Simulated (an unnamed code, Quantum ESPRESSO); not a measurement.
# SrC2 (I4/mmm): Raman and infrared activity

Wanted: vibrational spectra of SrC2 (I4/mmm) from linear and non-linear response.

Program: Quantum ESPRESSO 8.0 development, patched. Level of theory: DFT LDA, scalar-relativistic, plane waves, PseudoDojo norm-conserving pseudopotentials. Results are calculated unless marked as measured.

### 1. The structure

The structure is tetragonal, space group I4/mmm (No. 139). Conventional cell: a = 4.114 Å, b = 4.114 Å, c = 6.766 Å, α = 90.00°, β = 90.00°, γ = 90.00°. Nearest to Sr lie 10 C at 2.79 to 2.97 Å. C has 1 C at 1.19 Å and 5 Sr at 2.79 to 2.97 Å nearest. Farther neighbours are not listed.

### 2. A first look

Before anything dear is run, a loose run with smearing shows whether this is a metal and how far the cell is from rest.

Input file probe.in:

```
&control
   calculation = 'scf'
   prefix = 'x'
   outdir = './tmp'
   pseudo_dir = './pseudo'
   tprnfor = .true.
   tstress = .true.
   verbosity = 'high'
/
&system
   ibrav = 0
   nat = 3
   ntyp = 2
   ecutwfc = 74.0
   occupations = 'smearing'
   smearing = 'gaussian'
   degauss = 0.01
/
&electrons
   conv_thr = 1.0d-07
   mixing_beta = 0.7
   electron_maxstep = 100
/
ATOMIC_SPECIES
 Sr     87.6200  Sr.upf
 C      12.0110  C.upf
CELL_PARAMETERS angstrom
    -2.057150000    2.057150000    3.383000000
     2.057150000   -2.057150000    3.383000000
     2.057150000    2.057150000   -3.383000000
ATOMIC_POSITIONS crystal
 Sr     0.000000000   0.000000000   0.000000000
 C      0.412000000   0.412000000   0.000000000
 C      0.588000000   0.588000000   0.000000000
K_POINTS automatic
 6 6 6 0 0 0
```

Command:

```sh
OMP_NUM_THREADS=1 mpirun -n 8 pw.x -nk 8 -in probe.in > probe.out
```

The program printed:

```text
[banners, grids, parts of the stress and lines that vanish by symmetry left out]
Program PWSCF v.8.0dev
     Message from routine setup:
     using ibrav=0 with symmetry is DISCOURAGED, use correct ibrav instead
[...]
kinetic-energy cutoff     =      74.0000  Ry
     charge density cutoff     =     296.0000  Ry
     scf convergence threshold =      1.0E-07
[...]
Exchange-correlation= SLA-PW-NOGX-NOGC
                           (   1   4   0   0   0   0   0)
[...]
16 Sym. Ops., with inversion, found
[...]
(     0          1          0      )
                  (     0          0          1      )
[...]
(  0.0000000  1.0000000  0.0000000 )
                  (  0.0000000  0.0000000  1.0000000 )
[...]
(     1          0          0      )
                  (    -1         -1         -1      )
[...]
(     0          1          0      )
[...]
( -1.0000000 -0.0000000 -0.0000000 )
                  ( -0.0000000  0.0000000 -1.0000000 )
[...]
number of k points=    30  Gaussian smearing, width (Ry)=  0.0100
[...]
c_bands:  1 eigenvalues not converged
[...]
End of self-consistent calculation
[...]
the Fermi energy is     5.1847 ev
!    total energy              =     -92.62537838 Ry
[...]
convergence has been achieved in   7 iterations
[...]
atom    1 type  1   force =     0.00000000    0.00000000    0.00000000
     atom    2 type  2   force =    -0.00000000   -0.00000000   -0.24248324
     atom    3 type  2   force =     0.00000000    0.00000000    0.24248324
[...]
Total force =     0.342923     Total SCF correction =     0.000128
[...]
total   stress  (Ry/bohr**3)                   (kbar)     P=       24.89
[...]
XML data file, charge density, pseudopotentials, collected wavefunctions

   JOB DONE.
```

It took 5.1 s on 8 MPI ranks of Arm Neoverse V1, shared host.

This step gave:

```
volume per atom   : 19.09 Å³
pressure          : 2.489 GPa
gap on the k-mesh : 1.785 eV
```

A gap of 1.8 eV opens on this mesh, so the crystal is taken as an insulator; the start stands at 2.5 GPa.

### 3. Relaxing the cell and atoms

Frequencies change by per cents with a per cent of volume, so the structure is first brought to rest at this level of theory.

Input file relax.in:

```
&control
   calculation = 'vc-relax'
   prefix = 'x'
   outdir = './tmp'
   pseudo_dir = './pseudo'
   tprnfor = .true.
   tstress = .true.
   forc_conv_thr = 2.0d-05
   etot_conv_thr = 1.0d-07
   nstep = 40
/
&system
   ibrav = 0
   nat = 3
   ntyp = 2
   ecutwfc = 74.0
   occupations = 'fixed'
   nbnd = 11
/
&electrons
   conv_thr = 1.0d-11
   mixing_beta = 0.7
   electron_maxstep = 100
/
&ions
/
&cell
   press_conv_thr = 0.2
/
ATOMIC_SPECIES
 Sr     87.6200  Sr.upf
 C      12.0110  C.upf
CELL_PARAMETERS angstrom
    -2.057150000    2.057150000    3.383000000
     2.057150000   -2.057150000    3.383000000
     2.057150000    2.057150000   -3.383000000
ATOMIC_POSITIONS crystal
 Sr     0.000000000   0.000000000   0.000000000
 C      0.412000000   0.412000000   0.000000000
 C      0.588000000   0.588000000   0.000000000
K_POINTS automatic
 8 8 8 0 0 0
```

Command:

```sh
OMP_NUM_THREADS=1 mpirun -n 8 pw.x -nk 8 -in relax.in > relax.out
```

The program printed:

```text
[banners, grids, parts of the stress and lines that vanish by symmetry left out]
[banner, memory and clock lines left out]
Program PWSCF v.8.0dev

[...]
kinetic-energy cutoff     =      74.0000  Ry
     charge density cutoff     =     296.0000  Ry
     scf convergence threshold =      1.0E-11
[...]
energy convergence thresh.=      1.0E-07
     force convergence thresh. =      2.0E-05
     press convergence thresh. =      2.0E-01
     Exchange-correlation= SLA-PW-NOGX-NOGC
                           (   1   4   0   0   0   0   0)
[...]
16 Sym. Ops., with inversion, found
[...]
number of k points=    59
[...]
c_bands: 4 eigenvalues not converged on the other pools
[...]
c_bands: 3 eigenvalues not converged on the other pools
[...]
End of self-consistent calculation
[...]
highest occupied, lowest unoccupied level (ev):     4.4214    6.1900
!    total energy              =     -92.62538020 Ry
[...]
convergence has been achieved in  12 iterations
[...]
atom    1 type  1   force =     0.00000000    0.00000000    0.00000000
     atom    2 type  2   force =    -0.00000000    0.00000000   -0.24232508
     atom    3 type  2   force =     0.00000000    0.00000000    0.24232508
     Total force =     0.342699     Total SCF correction =     0.000000
[...]
total   stress  (Ry/bohr**3)                   (kbar)     P=       24.92
[...]
number of bfgs steps    =   0
[...]
CELL_PARAMETERS (angstrom)
[...]
ATOMIC_POSITIONS (crystal)
Sr               0.0000000000        0.0000000000        0.0000000000
C                0.3930474563        0.3930474563        0.0000000000
C                0.6069525437        0.6069525437       -0.0000000000
[...]
New effective cutoffs (rho, wfc):  299.54   75.07
[...]
c_bands: 6 eigenvalues not converged on the other pools
[...]
End of self-consistent calculation
[...]
highest occupied, lowest unoccupied level (ev):     4.5990    5.2813
!    total energy              =     -92.54299170 Ry
[...]
convergence has been achieved in  13 iterations
[...]
atom    1 type  1   force =     0.00000000    0.00000000   -0.00000000
     atom    2 type  2   force =    -0.00000000   -0.00000000    0.34717707
     atom    3 type  2   force =     0.00000000    0.00000000   -0.34717707
     Total force =     0.490983     Total SCF correction =     0.000001
[...]
total   stress  (Ry/bohr**3)                   (kbar)     P=       -0.24
[...]
number of bfgs steps    =   8
[...]
highest occupied, lowest unoccupied level (ev):     5.2160    6.4636
!    total energy              =     -92.64330143 Ry
[...]
convergence has been achieved in   6 iterations
[...]
atom    2 type  2   force =     0.00000000    0.00000000    0.00008224
     atom    3 type  2   force =    -0.00000000   -0.00000000   -0.00008224
     Total force =     0.000116     Total SCF correction =     0.000000
[...]
total   stress  (Ry/bohr**3)                   (kbar)     P=       -0.04
[...]
number of bfgs steps    =   9
[...]
small trust_radius: resetting bfgs history
[...]
New effective cutoffs (rho, wfc):  314.07   78.69
[...]
End of self-consistent calculation
[...]
highest occupied, lowest unoccupied level (ev):     5.2160    6.4641
!    total energy              =     -92.64330141 Ry
[...]
convergence has been achieved in   6 iterations
[...]
atom    1 type  1   force =     0.00000000    0.00000000    0.00000000
     atom    2 type  2   force =    -0.00000000   -0.00000000   -0.00025683
     atom    3 type  2   force =     0.00000000    0.00000000    0.00025683
     Total force =     0.000363     Total SCF correction =     0.000000
[...]
total   stress  (Ry/bohr**3)                   (kbar)     P=        0.07
[...]
number of bfgs steps    =  10
[...]
resetting bfgs history
     Message from routine bfgs:
[...]
CELL_PARAMETERS (angstrom)
[...]
ATOMIC_POSITIONS (crystal)
[...]
New effective cutoffs (rho, wfc):  314.07   78.69
[...]
End of self-consistent calculation
[...]
highest occupied, lowest unoccupied level (ev):     5.2160    6.4641
!    total energy              =     -92.64330141 Ry
[...]
convergence has been achieved in   1 iterations
[...]
atom    1 type  1   force =     0.00000000    0.00000000    0.00000000
     atom    2 type  2   force =    -0.00000000   -0.00000000   -0.00025682
     atom    3 type  2   force =     0.00000000    0.00000000    0.00025682
     Total force =     0.000363     Total SCF correction =     0.000000
[...]
total   stress  (Ry/bohr**3)                   (kbar)     P=        0.07
[...]
Message from routine bfgs:
[...]
bfgs failed after  13 scf cycles and  10 bfgs steps, convergence not achieved
[...]
End of BFGS Geometry Optimization
     Final enthalpy           =     -92.6433014139 Ry
     File ./tmp/x.bfgs deleted, as requested
[...]
CELL_PARAMETERS (angstrom)
[...]
ATOMIC_POSITIONS (crystal)
[...]
C                0.4061550627        0.4061550627        0.0000000000
C                0.5938449373        0.5938449373       -0.0000000000
[...]
XML data file, charge density, pseudopotentials, collected wavefunctions
```

It took 98 s on 8 MPI ranks.

The run stopped without converging: the BFGS search stopped short of its thresholds.

### 4. Relaxation

The search is taken up again from its last cell, with wider thresholds.

Input file relax.in:

```
&control
   calculation = 'vc-relax'
   prefix = 'x'
   outdir = './tmp'
   pseudo_dir = './pseudo'
   tprnfor = .true.
   tstress = .true.
   forc_conv_thr = 1.0d-04
   etot_conv_thr = 1.0d-06
   nstep = 40
/
&system
   ibrav = 0
   nat = 3
   ntyp = 2
   ecutwfc = 74.0
   occupations = 'fixed'
   nbnd = 11
/
&electrons
   conv_thr = 1.0d-11
   mixing_beta = 0.7
   electron_maxstep = 100
/
&ions
/
&cell
   press_conv_thr = 0.5
/
ATOMIC_SPECIES
 Sr     87.6200  Sr.upf
 C      12.0110  C.upf
CELL_PARAMETERS angstrom
    -1.994833059    1.994833059    3.339972672
     1.994833059   -1.994833059    3.339972672
     1.994833059    1.994833059   -3.339972672
ATOMIC_POSITIONS crystal
 Sr     0.000000000   0.000000000   0.000000000
 C      0.406155063   0.406155063   0.000000000
 C      0.593844937   0.593844937   0.000000000
K_POINTS automatic
 8 8 8 0 0 0
```

The program printed:

```text
[banners, grids, parts of the stress and lines that vanish by symmetry left out]
[banner, memory and clock lines left out]
Program PWSCF v.8.0dev

[...]
kinetic-energy cutoff     =      74.0000  Ry
     charge density cutoff     =     296.0000  Ry
     scf convergence threshold =      1.0E-11
[...]
energy convergence thresh.=      1.0E-06
     force convergence thresh. =      1.0E-04
     press convergence thresh. =      5.0E-01
     Exchange-correlation= SLA-PW-NOGX-NOGC
                           (   1   4   0   0   0   0   0)
[...]
16 Sym. Ops., with inversion, found
[...]
number of k points=    59
[...]
c_bands: 1 eigenvalues not converged on the other pools
[...]
End of self-consistent calculation
[...]
highest occupied, lowest unoccupied level (ev):     5.2161    6.4641
!    total energy              =     -92.64298641 Ry
[...]
convergence has been achieved in  13 iterations
[...]
atom    1 type  1   force =     0.00000000    0.00000000    0.00000000
     atom    2 type  2   force =     0.00000000    0.00000000   -0.00032269
     atom    3 type  2   force =    -0.00000000   -0.00000000    0.00032269
     Total force =     0.000456     Total SCF correction =     0.000000
[...]
total   stress  (Ry/bohr**3)                   (kbar)     P=       -1.01
[...]
number of bfgs steps    =   0
[...]
CELL_PARAMETERS (angstrom)
[...]
ATOMIC_POSITIONS (crystal)
Sr               0.0000000000        0.0000000000        0.0000000000
C                0.4061294996        0.4061294996        0.0000000000
C                0.5938705004        0.5938705004        0.0000000000
[...]
New effective cutoffs (rho, wfc):  295.92   74.03
[...]
End of self-consistent calculation
[...]
highest occupied, lowest unoccupied level (ev):     5.2215    6.4667
!    total energy              =     -92.64298762 Ry
[...]
convergence has been achieved in   5 iterations
[...]
atom    1 type  1   force =     0.00000000    0.00000000    0.00000000
     atom    2 type  2   force =     0.00000000    0.00000000    0.00032998
     atom    3 type  2   force =    -0.00000000   -0.00000000   -0.00032998
     Total force =     0.000467     Total SCF correction =     0.000002
[...]
total   stress  (Ry/bohr**3)                   (kbar)     P=       -0.89
[...]
number of bfgs steps    =   1
[...]
CELL_PARAMETERS (angstrom)
[...]
ATOMIC_POSITIONS (crystal)
Sr               0.0000000000        0.0000000000        0.0000000000
[...]
New effective cutoffs (rho, wfc):  296.09   74.07
[...]
End of self-consistent calculation
[...]
highest occupied, lowest unoccupied level (ev):     5.2296    6.4727
!    total energy              =     -92.64298871 Ry
[...]
convergence has been achieved in   8 iterations
[...]
atom    1 type  1   force =     0.00000000    0.00000000    0.00000000
     atom    2 type  2   force =    -0.00000000   -0.00000000   -0.00044764
     atom    3 type  2   force =    -0.00000000    0.00000000    0.00044764
     Total force =     0.000633     Total SCF correction =     0.000000
[...]
total   stress  (Ry/bohr**3)                   (kbar)     P=       -0.14
[...]
number of bfgs steps    =   2
[...]
CELL_PARAMETERS (angstrom)
[...]
ATOMIC_POSITIONS (crystal)
[...]
New effective cutoffs (rho, wfc):  296.22   74.10
[...]
End of self-consistent calculation
[...]
highest occupied, lowest unoccupied level (ev):     5.2354    6.4756
!    total energy              =     -92.64298899 Ry
[...]
convergence has been achieved in   8 iterations
[...]
atom    1 type  1   force =    -0.00000000   -0.00000000   -0.00000000
     atom    2 type  2   force =    -0.00000000   -0.00000000    0.00016678
     atom    3 type  2   force =     0.00000000    0.00000000   -0.00016678
     Total force =     0.000236     Total SCF correction =     0.000000
[...]
total   stress  (Ry/bohr**3)                   (kbar)     P=        0.00
[...]
number of bfgs steps    =   3
[...]
CELL_PARAMETERS (angstrom)
[...]
ATOMIC_POSITIONS (crystal)
[...]
New effective cutoffs (rho, wfc):  296.22   74.10
[...]
End of self-consistent calculation
[...]
highest occupied, lowest unoccupied level (ev):     5.2352    6.4756
!    total energy              =     -92.64298901 Ry
[...]
convergence has been achieved in   6 iterations
[...]
atom    1 type  1   force =     0.00000000    0.00000000    0.00000000
     atom    2 type  2   force =    -0.00000000   -0.00000000    0.00004310
     atom    3 type  2   force =    -0.00000000   -0.00000000   -0.00004310
     Total force =     0.000061     Total SCF correction =     0.000000
[...]
total   stress  (Ry/bohr**3)                   (kbar)     P=        0.01
[...]
bfgs converged in   5 scf cycles and   4 bfgs steps
[...]
End of BFGS Geometry Optimization
     Final enthalpy           =     -92.6429890086 Ry
     File ./tmp/x.bfgs deleted, as requested
[...]
CELL_PARAMETERS (angstrom)
[...]
ATOMIC_POSITIONS (crystal)
[...]
C                0.4061134606        0.4061134606        0.0000000000
C                0.5938865394        0.5938865394       -0.0000000000
[...]
Final scf calculation at the relaxed structure.
[...]
kinetic-energy cutoff     =      74.0000  Ry
     charge density cutoff     =     296.0000  Ry
     scf convergence threshold =      1.0E-13
[...]
press convergence thresh. =      5.0E-01
     Exchange-correlation= SLA-PW-NOGX-NOGC
                           (   1   4   0   0   0   0   0)
[...]
16 Sym. Ops., with inversion, found
[...]
number of k points=    59
[...]
c_bands: 1 eigenvalues not converged on the other pools
[...]
c_bands: 1 eigenvalues not converged on the other pools
[...]
End of self-consistent calculation
[...]
highest occupied, lowest unoccupied level (ev):     5.2353    6.4756
!    total energy              =     -92.64297820 Ry
[...]
convergence has been achieved in  14 iterations
[...]
atom    1 type  1   force =     0.00000000    0.00000000   -0.00000000
     atom    2 type  2   force =    -0.00000000    0.00000000    0.00004000
     atom    3 type  2   force =     0.00000000   -0.00000000   -0.00004000
     Total force =     0.000057     Total SCF correction =     0.000000
[...]
total   stress  (Ry/bohr**3)                   (kbar)     P=       -0.02
[...]
XML data file, charge density, pseudopotentials, collected wavefunctions
```

It took 45 s on 8 MPI ranks.

Little changed from the start: no atom moved by 0.005 Å and no cell edge by 0.1 %.

The last row of the table of steps is pw.x's closing run on a basis chosen anew for the final cell, so its energy can jump.

Read from the output:

```yaml
volume_per_atom: 17.69 Å³
pressure: -0.002333 GPa
gap_on_the_k_mesh: 1.240 eV
```

### 5. Ground state

The response is built on this ground state, so it is converged far tighter than an energy would need. With a gap, occupations are fixed, which also allows the response to an electric field.

Input file scf.in:

```
&control
   calculation = 'scf'
   prefix = 'x'
   outdir = './tmp'
   pseudo_dir = './pseudo'
   tprnfor = .true.
   tstress = .true.
/
&system
   ibrav = 0
   nat = 3
   ntyp = 2
   ecutwfc = 74.0
   occupations = 'fixed'
   nbnd = 11
/
&electrons
   conv_thr = 1.0d-12
   mixing_beta = 0.7
   electron_maxstep = 100
/
ATOMIC_SPECIES
 Sr     87.6200  Sr.upf
 C      12.0110  C.upf
CELL_PARAMETERS angstrom
    -1.993373972    1.993373972    3.338583555
     1.993373972   -1.993373972    3.338583555
     1.993373972    1.993373972   -3.338583555
ATOMIC_POSITIONS crystal
 Sr     0.000000000   0.000000000   0.000000000
 C      0.406113461   0.406113461   0.000000000
 C      0.593886539   0.593886539   0.000000000
K_POINTS automatic
 8 8 8 0 0 0
```

Command:

```sh
OMP_NUM_THREADS=1 mpirun -n 8 pw.x -nk 8 -in scf.in > scf.out
```

The program printed:

```text
[banners, grids, parts of the stress and lines that vanish by symmetry left out]
[banner, memory and clock lines left out]
Program PWSCF v.8.0dev

[...]
kinetic-energy cutoff     =      74.0000  Ry
     charge density cutoff     =     296.0000  Ry
     scf convergence threshold =      1.0E-12
[...]
Exchange-correlation= SLA-PW-NOGX-NOGC
                           (   1   4   0   0   0   0   0)
[...]
16 Sym. Ops., with inversion, found
[...]
number of k points=    59
[...]
End of self-consistent calculation
[...]
highest occupied, lowest unoccupied level (ev):     5.2353    6.4756
!    total energy              =     -92.64297820 Ry
[...]
convergence has been achieved in  14 iterations
[...]
atom    1 type  1   force =    -0.00000000   -0.00000000    0.00000000
     atom    2 type  2   force =    -0.00000000   -0.00000000    0.00003994
     atom    3 type  2   force =     0.00000000    0.00000000   -0.00003994
     Total force =     0.000056     Total SCF correction =     0.000000
[...]
total   stress  (Ry/bohr**3)                   (kbar)     P=       -0.02
[...]
XML data file, charge density, pseudopotentials, collected wavefunctions
```

The job ended after 13 s (8 MPI ranks).

The cell stands at -0.0023 GPa, close enough for phonons.

(Continued in part 2 of 3.)

[Host names and launcher messages were left out of these logs when they were recorded.]

[Logs are printed without paths, hosts, clocks, repeated set-up lines and the standing remarks that a program may print on its own settings, such as how far it seeks lower states.]

[Hosts, paths, dates, database ids (printed as entryN), source tags and the programs' standing remarks are cut or masked in the printed files.]
